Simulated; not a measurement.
# ZnO (P6_3mc):N_O, thermodynamic levels from a 72-atom cell

Aim: at which Fermi levels does N_O in ZnO (P6_3mc) change its charge? The model is a cell of 72 host atoms with 1 O taken out and 1 N put in.

Program: an electronic-structure code. Level of theory: place-levels on r2SCAN runs: charge-transition levels and formation energies with image-charge correction and potential alignment at the atomic sites; PAW set soft_1. Results are calculated unless marked as measured.

The experiments to compare with:

“Band structure of ZnO from resonant x-ray emission spectroscopy” (2008, arxiv:0805.4641) quotes from earlier work for ZnO, wurtzite (bulk crystal): band gap (fundamental direct gap at Gamma, experimental literature value) 3.4 eV [Rounded literature value quoted in passing for comparison with theory; sample, method and …].

### 1. The starting structure

The cell holds 72 atoms: 36 Zn, 35 O and 1 N. Cell: a = 9.705 Å, b = 9.705 Å, c = 10.424 Å, α = 90.0°, β = 90.0°, γ = 120.0°. It derives from ZnO (space group P6_3mc). Nearest the centre at fractional (0.556, 0.444, 0.440): N35 at 0.00 Å, Zn30 at 1.97 Å, Zn62 at 1.97 Å, Zn38 at 1.97 Å, Zn33 at 1.98 Å, O32 at 3.21 Å, O64 at 3.21 Å, O28 at 3.21 Å.

The host's dielectric constants go in as inputs: (5.30, 5.30, 5.34) for the electrons alone, (10.07, 10.07, 10.93) with the ions, from a response run on this crystal (DFPT, PBEsol) at that run's own cell.

The cell's shortest repeat is 9.7 Å.

### 2. What was run first

A transition level is the Fermi level at which two charge states cost the same, so each charge needs its own total energy, at its own relaxed structure.

Each atom starts 0.05 Å or so off its site in a random direction: a symmetric start keeps its symmetry, and would miss off-centre moves and Jahn–Teller distortions. Forces are taken at one point at (¼, ¼, ¼). The cell holds 1 electron more than the neutral one, with a uniform background that keeps it neutral on the whole.

The sampling was tested on the host first: at the k-points planned (1x1x1 shifted 0.25 0.25 0.25) its energy lies -0.008 eV an atom from the dense-mesh value, under the bound of 0.02 eV set for this test; that bounds the host's error, not the defect's.

One of the inputs; charge, spin and start change from state to state.

File qm1.relax/input.yaml:

```yaml
crystal:
  lattice:
    - [9.70468648, 0.0, 0.0]
    - [-4.85234324, 8.40450503, 0.0]
    - [0.0, 0.0, 10.424417]
  atoms:
    - { symbol: Zn, position: [0.22222222, 0.11111111, 0.25020876] }
    - { symbol: Zn, position: [0.11111111, 0.22222222, 0.00020876] }
    - { symbol: O, position: [0.22222222, 0.11111111, 0.43994624] }
    - { symbol: O, position: [0.11111111, 0.22222222, 0.18994624] }
    - { symbol: Zn, position: [0.22222222, 0.11111111, 0.75020876] }
    - { symbol: Zn, position: [0.11111111, 0.22222222, 0.50020876] }
    - { symbol: O, position: [0.22222222, 0.11111111, 0.93994624] }
    - { symbol: O, position: [0.11111111, 0.22222222, 0.68994624] }
    - { symbol: Zn, position: [0.22222222, 0.44444444, 0.25020876] }
    - { symbol: Zn, position: [0.11111111, 0.55555556, 0.00020876] }
    - { symbol: O, position: [0.22222222, 0.44444444, 0.43994624] }
    - { symbol: O, position: [0.11111111, 0.55555556, 0.18994624] }
    - { symbol: Zn, position: [0.22222222, 0.44444444, 0.75020876] }
    - { symbol: Zn, position: [0.11111111, 0.55555556, 0.50020876] }
    - { symbol: O, position: [0.22222222, 0.44444444, 0.93994624] }
    - { symbol: O, position: [0.11111111, 0.55555556, 0.68994624] }
    - { symbol: Zn, position: [0.22222222, 0.77777778, 0.25020876] }
    - { symbol: Zn, position: [0.11111111, 0.88888889, 0.00020876] }
    - { symbol: O, position: [0.22222222, 0.77777778, 0.43994624] }
    - { symbol: O, position: [0.11111111, 0.88888889, 0.18994624] }
    - { symbol: Zn, position: [0.22222222, 0.77777778, 0.75020876] }
    - { symbol: Zn, position: [0.11111111, 0.88888889, 0.50020876] }
    - { symbol: O, position: [0.22222222, 0.77777778, 0.93994624] }
    - { symbol: O, position: [0.11111111, 0.88888889, 0.68994624] }
    - { symbol: Zn, position: [0.55555556, 0.11111111, 0.25020876] }
    - { symbol: Zn, position: [0.44444444, 0.22222222, 0.00020876] }
    - { symbol: O, position: [0.55555556, 0.11111111, 0.43994624] }
    - { symbol: O, position: [0.44444444, 0.22222222, 0.18994624] }
    - { symbol: Zn, position: [0.55555556, 0.11111111, 0.75020876] }
    - { symbol: Zn, position: [0.44444444, 0.22222222, 0.50020876] }
    - { symbol: O, position: [0.55555556, 0.11111111, 0.93994624] }
    - { symbol: O, position: [0.44444444, 0.22222222, 0.68994624] }
    - { symbol: Zn, position: [0.55555556, 0.44444444, 0.25020876] }
    - { symbol: Zn, position: [0.44444444, 0.55555556, 0.00020876] }
    - { symbol: "N", position: [0.55555556, 0.44444444, 0.43994624] }
    - { symbol: O, position: [0.44444444, 0.55555556, 0.18994624] }
    - { symbol: Zn, position: [0.55555556, 0.44444444, 0.75020876] }
    - { symbol: Zn, position: [0.44444444, 0.55555556, 0.50020876] }
    - { symbol: O, position: [0.55555556, 0.44444444, 0.93994624] }
    - { symbol: O, position: [0.44444444, 0.55555556, 0.68994624] }
    - { symbol: Zn, position: [0.55555556, 0.77777778, 0.25020876] }
    - { symbol: Zn, position: [0.44444444, 0.88888889, 0.00020876] }
    - { symbol: O, position: [0.55555556, 0.77777778, 0.43994624] }
    - { symbol: O, position: [0.44444444, 0.88888889, 0.18994624] }
    - { symbol: Zn, position: [0.55555556, 0.77777778, 0.75020876] }
    - { symbol: Zn, position: [0.44444444, 0.88888889, 0.50020876] }
    - { symbol: O, position: [0.55555556, 0.77777778, 0.93994624] }
    - { symbol: O, position: [0.44444444, 0.88888889, 0.68994624] }
    - { symbol: Zn, position: [0.88888889, 0.11111111, 0.25020876] }
    - { symbol: Zn, position: [0.77777778, 0.22222222, 0.00020876] }
    - { symbol: O, position: [0.88888889, 0.11111111, 0.43994624] }
    - { symbol: O, position: [0.77777778, 0.22222222, 0.18994624] }
    - { symbol: Zn, position: [0.88888889, 0.11111111, 0.75020876] }
    - { symbol: Zn, position: [0.77777778, 0.22222222, 0.50020876] }
    - { symbol: O, position: [0.88888889, 0.11111111, 0.93994624] }
    - { symbol: O, position: [0.77777778, 0.22222222, 0.68994624] }
    - { symbol: Zn, position: [0.88888889, 0.44444444, 0.25020876] }
    - { symbol: Zn, position: [0.77777778, 0.55555556, 0.00020876] }
    - { symbol: O, position: [0.88888889, 0.44444444, 0.43994624] }
    - { symbol: O, position: [0.77777778, 0.55555556, 0.18994624] }
    - { symbol: Zn, position: [0.88888889, 0.44444444, 0.75020876] }
    - { symbol: Zn, position: [0.77777778, 0.55555556, 0.50020876] }
    - { symbol: O, position: [0.88888889, 0.44444444, 0.93994624] }
    - { symbol: O, position: [0.77777778, 0.55555556, 0.68994624] }
    - { symbol: Zn, position: [0.88888889, 0.77777778, 0.25020876] }
    - { symbol: Zn, position: [0.77777778, 0.88888889, 0.00020876] }
    - { symbol: O, position: [0.88888889, 0.77777778, 0.43994624] }
    - { symbol: O, position: [0.77777778, 0.88888889, 0.18994624] }
    - { symbol: Zn, position: [0.88888889, 0.77777778, 0.75020876] }
    - { symbol: Zn, position: [0.77777778, 0.88888889, 0.50020876] }
    - { symbol: O, position: [0.88888889, 0.77777778, 0.93994624] }
    - { symbol: O, position: [0.77777778, 0.88888889, 0.68994624] }
  host:
    repeats: [3, 3, 2]
    atoms:
      - { symbol: Zn, position: [0.66666667, 0.33333333, 0.50041752] }
      - { symbol: Zn, position: [0.33333333, 0.66666667, 0.00041752] }
      - { symbol: O, position: [0.66666667, 0.33333333, 0.87989248] }
      - { symbol: O, position: [0.33333333, 0.66666667, 0.37989248] }
total_charge: -1
basis:
  ecutwfc: 500
  xc_grid: 2
hamiltonian:
  xc: r2scan
  pseudopotentials: { kind: paw, paw: { folder: soft_1 } }
kpoints:
  mp_grid: { grid: [1, 1, 1], shift: [0.25, 0.25, 0.25] }
scf:
  occupations: { method: fixed }
  max_iter: 100
output:
  forces: true
  charged_corrections:
    epsilon: [5.3, 5.3, 5.34]
    static_epsilon: [10.07, 10.07, 10.93]
    defect_position: [0.555556, 0.444444, 0.439946]
relax:
  f_tol: 0.02
  max_steps: 80
  random_displacement: { amplitude: 0.05, seed: 6961 }
checkpoint:
  write: "../qm1.relax.run"
  compress: false
  write_wavefunctions: true
  write_every: 100000
```

The run is started by

```sh
$ dft run input.yaml --threads 4 --pin off --max-ram 15073MiB --backend cpu --events-out ev --progress --plain --runs-dir out
```

The relaxed structure is kept and the sampling changed to a 2×2×2 shifted mesh.

The run of this state that the levels use, under r2SCAN:

File qm1.point/input.yaml:

```yaml
crystal:
  checkpoint: "../qm1.relax.run"
  host: checkpoint
total_charge: -1
basis:
  ecutwfc: 500
  xc_grid: 2
hamiltonian:
  xc: r2scan
  pseudopotentials: { kind: paw, paw: { folder: soft_1 } }
kpoints:
  mp_grid: { grid: [2, 2, 2], shift: [0.5, 0.5, 0.5] }
scf:
  occupations: { method: fermi_dirac, width: 0.01 }
  max_iter: 100
output:
  forces: true
  eigenvalues: true
  charged_corrections:
    epsilon: [5.3, 5.3, 5.34]
    static_epsilon: [10.07, 10.07, 10.93]
    defect_position: [0.555556, 0.444444, 0.439946]
  eigenstates: { localisation: true }
  populations: true
  band_densities: [{ bands: [v1, v1] }, { bands: [c1, c1] }]
  write_density: true
  write_potential: true
  volumetric_format: npy
  elf: true
checkpoint:
  read: "../qm1.relax.run"
  write: "../qm1.point.run"
  compress: false
  write_wavefunctions: false
  write_every: 100000
```

Relaxations under r2SCAN at one point at (¼, ¼, ¼); times on 4 threads of Arm Neoverse V2, shared host:

```tsv
charge	moment (μB)	occupations	outcome	steps	largest displacement against the far atoms (Å)	time
−1	0	fixed	converged	6	0.08	3 min
0	1	fixed	converged	8	0.08	11 min
+1	0	fixed	converged	8	0.07	5.3 min
+1	2	fixed	converged	6	0.05	7.4 min
```

Single points under r2SCAN at a 2×2×2 shifted mesh; times on 4 threads of Arm Neoverse V2, shared host:

```tsv
charge	moment (μB)	occupations	outcome	time
−1	0	fermi-dirac	converged	2.8 min
0	1	fermi-dirac	converged	8.5 min
+1	0	fermi-dirac	converged	5.6 min
+1	2	fermi-dirac	converged	12 min
```

Distances (Å) from N35 to the nearest atoms after relaxation with r2SCAN:

```tsv
charge	moment (μB)	1.	2.	3.	4.	5.	6.
−1	0	Zn 1.90	Zn 1.90	Zn 1.90	Zn 1.91	Zn 3.16	O 3.24
0	1	Zn 1.93	Zn 1.93	Zn 1.96	Zn 1.99	O 3.16	O 3.18
+1	0	Zn 1.94	Zn 1.94	Zn 1.94	Zn 1.95	O 3.17	O 3.19
+1	2	Zn 1.95	Zn 1.96	Zn 1.99	Zn 2.02	O 3.17	O 3.18
```

### 3. place-levels, r2SCAN

A charged cell interacts with its images and the background, and its potential has another zero than the host's. place-levels removes the first by a point-charge model, screened by the static dielectric constant since the ions have relaxed around the charge, and the second by comparing potentials at atoms far from the defect.

The host is a run of the defect-free crystal in the same cutoffs, grids and k-points, so that basis and sampling errors cancel in part in the differences. The host is run in a cell of 4 atoms on a matching mesh. Its band edges are searched through the zone by a band path, so the gap is smaller than, or equal to, that on the mesh. Chemical potentials are energies per atom of O (O2 molecule) and N (N2 molecule), run with the same functional and cutoff.

File levels.point.yaml:

```yaml
host:
  run: host.point.run
states: [qm1.point.run, q0_M1.point.run, qp1.point.run, qp1_M2.point.run]
geometry_from:
  qm1.point.run: qm1.relax.run
  q0_M1.point.run: q0_M1.relax.run
  qp1.point.run: qp1.relax.run
  qp1_M2.point.run: qp1_M2.relax.run
  host.point.run: host.relax.run
chemical_potentials:
  O:
    energy: -565.989614
    dataset: <sha256 of the dataset>
  "N":
    energy: -384.814403
    dataset: "<sha256 of the dataset>"
epsilon: [5.3, 5.3, 5.34]
static_epsilon: [10.07, 10.07, 10.93]
vertical:
  - { from: qm1.point.run, to: qm1.point_neutral.run }
  - { from: qp1.point.run, to: qp1.point_neutral.run }
  - { from: qp1_M2.point.run, to: qp1_M2.point_neutral.run }
```

The run is started by

```sh
$ dft place-levels levels.point.yaml -- --threads 4 --pin off --max-ram 15073MiB
```

Numbers of over 12 decimals in the logs are rounded to 6 here.

The program printed:

```text
[... repeated set-up lines and file paths are left out, and long positions are rounded to six places ...]
(+1/0) 0.015 eV beneath the valence edge (-0.099 eV without the band-filling correction), in the valence band
(0/-1) 0.622 eV above the valence edge, 0.613 eV under the conduction edge
formation energy of charge +1: +4.796 eV with the Fermi level at the valence edge
formation energy of charge 0: +4.780 eV with the Fermi level at the valence edge
formation energy of charge -1: +5.403 eV with the Fermi level at the valence edge
vertical -1 to 0: no energy, since no alignment is typed
  the change from vertical[0].from (qm1.point.run) to vertical[0].to (qm1.point_neutral.run): by its potential at epsilon [5.3, 5.3, 5.34] it stands at 0.533 0.466 0.448, with an rms radius of about 2.5 Å (1.6 1.6 1.0 Å across the planes of the cell's [...]
vertical +1 to 0: no energy, since no alignment is typed
  the change from vertical[1].from (qp1.point.run) to vertical[1].to (qp1.point_neutral.run): by its potential at epsilon [5.3, 5.3, 5.34] it stands at 0.122 0.868 0.462, with an rms radius of about 5.1 Å (3.1 3.1 2.7 Å across the planes of the cell's [...]
vertical +1 to 0: no energy, since no alignment is typed
  the change from vertical[2].from (qp1_M2.point.run) to vertical[2].to (qp1_M2.point_neutral.run): by its potential at epsilon [5.3, 5.3, 5.34] it stands at 0.540 0.482 0.453, with an rms radius of about 3.2 Å (2.0 1.6 1.9 Å across the planes of the cell's [...]
  edges by r2scan, gap 1.235 eV; the host is sampled to repeats of 19.41 Å
  the defect's cells are sampled to repeats of 19.41 Å, like sampling
  charge +1: -140038.4406 eV with its correction of +0.131 eV, at epsilon [10.07, 10.07, 10.93], aligned at sites: -0.0782 eV, mean over 33 atomic sites at or beyond 4.85 Å from the defect at [0.5556, 0.4444, 0.4399], with +0.000000 for the charge's moments [...]
  states[3] (qp1_M2.point.run): levels filled in part (TS 0.002 eV): its energy is of no whole electron's
  charge 0: +0.000 eV for its dipole among its images, +0.005 omitted
  charge -1: -140024.0817 eV with its correction of +0.188 eV, at epsilon [10.07, 10.07, 10.93], aligned at sites: +0.0213 eV, mean over 33 atomic sites at or beyond 4.85 Å from the defect at [0.5556, 0.4444, 0.4399], with +0.000000 for the charge's moments [...]
  charge +1: states[2] (qp1.point.run) stands 0.111 eV higher, with a moment of 0.00 μB against 2.00
  states[2] (qp1.point.run): levels filled in part (TS 0.013 eV): its energy is of no whole electron's
  of states[3] (qp1_M2.point.run): it parts from the run at its places by a charge that spreads by about 2 Å along one vector (1.5 Å or more is wide), by its potential at epsilon [5.3, 5.3, 5.34], taken for that of held ions (one typed too small widens it), [...]
  of states[1] (q0_M1.point.run): stability_check_not_made
  of states[0] (qm1.point.run): it parts from the run at its places by a charge that spreads by about 1.6 Å along one vector (1.5 Å or more is wide), by its potential at epsilon [5.3, 5.3, 5.34], taken for that of held ions (one typed too small widens it), [...]
  of states[2] (qp1.point.run): it parts from the run at its places by a charge that spreads by about 3.1 Å along one vector (1.5 Å or more is wide), by its potential at epsilon [5.3, 5.3, 5.34], taken for that of held ions (one typed too small widens it), [...]
  of vertical[0].from (qm1.point.run): it parts from the run at its places by a charge that spreads by about 1.6 Å along one vector (1.5 Å or more is wide), by its potential at epsilon [5.3, 5.3, 5.34], taken for that of held ions (one typed too small widens [...]
  vertical[0].to (qm1.point_neutral.run): levels filled in part (TS 0.006 eV): its energy is of no whole electron's
  of vertical[0].to (qm1.point_neutral.run): stability_check_not_made
  vertical[1].from (qp1.point.run): levels filled in part (TS 0.013 eV): its energy is of no whole electron's
  of vertical[1].from (qp1.point.run): its displacements don't fall off away from the defect: farther atoms stand 0.014 Å off the host's places. [...]
  of vertical[1].to (qp1.point_neutral.run): its displacements don't fall off away from the defect: farther atoms stand 0.014 Å off the host's places. [...]
  vertical[2].from (qp1_M2.point.run): levels filled in part (TS 0.002 eV): its energy is of no whole electron's
  of vertical[2].from (qp1_M2.point.run): stability_check_not_made; [...]
  of vertical[2].to (qp1_M2.point_neutral.run): it set out from the moments of a save, which an earlier run chose (saved_moments_taken); stability_check_not_made
```

Run time: 0.43 s. Hardware: 4 threads of Arm Neoverse V2, shared host.

[end of part 1 of 2]

[Logs are printed without paths, hosts, clocks, repeated set-up lines and the standing remarks that a program may print on its own settings, such as how far it seeks lower states.]

[Hosts, paths, dates, database ids (printed as entryN), source tags and the programs' standing remarks are cut or masked in the printed files.]

[Where a table of states has a column of steps, it counts the stored structures, which are thinned; the runs took as many ionic steps or more.]

[A defect's name tells the site on which it was built; relaxed atoms can leave that site.]

[For some hosts the program warned that the k-mesh of the response run may be too coarse for force constants and the static dielectric constant; such warnings are not shown here.]
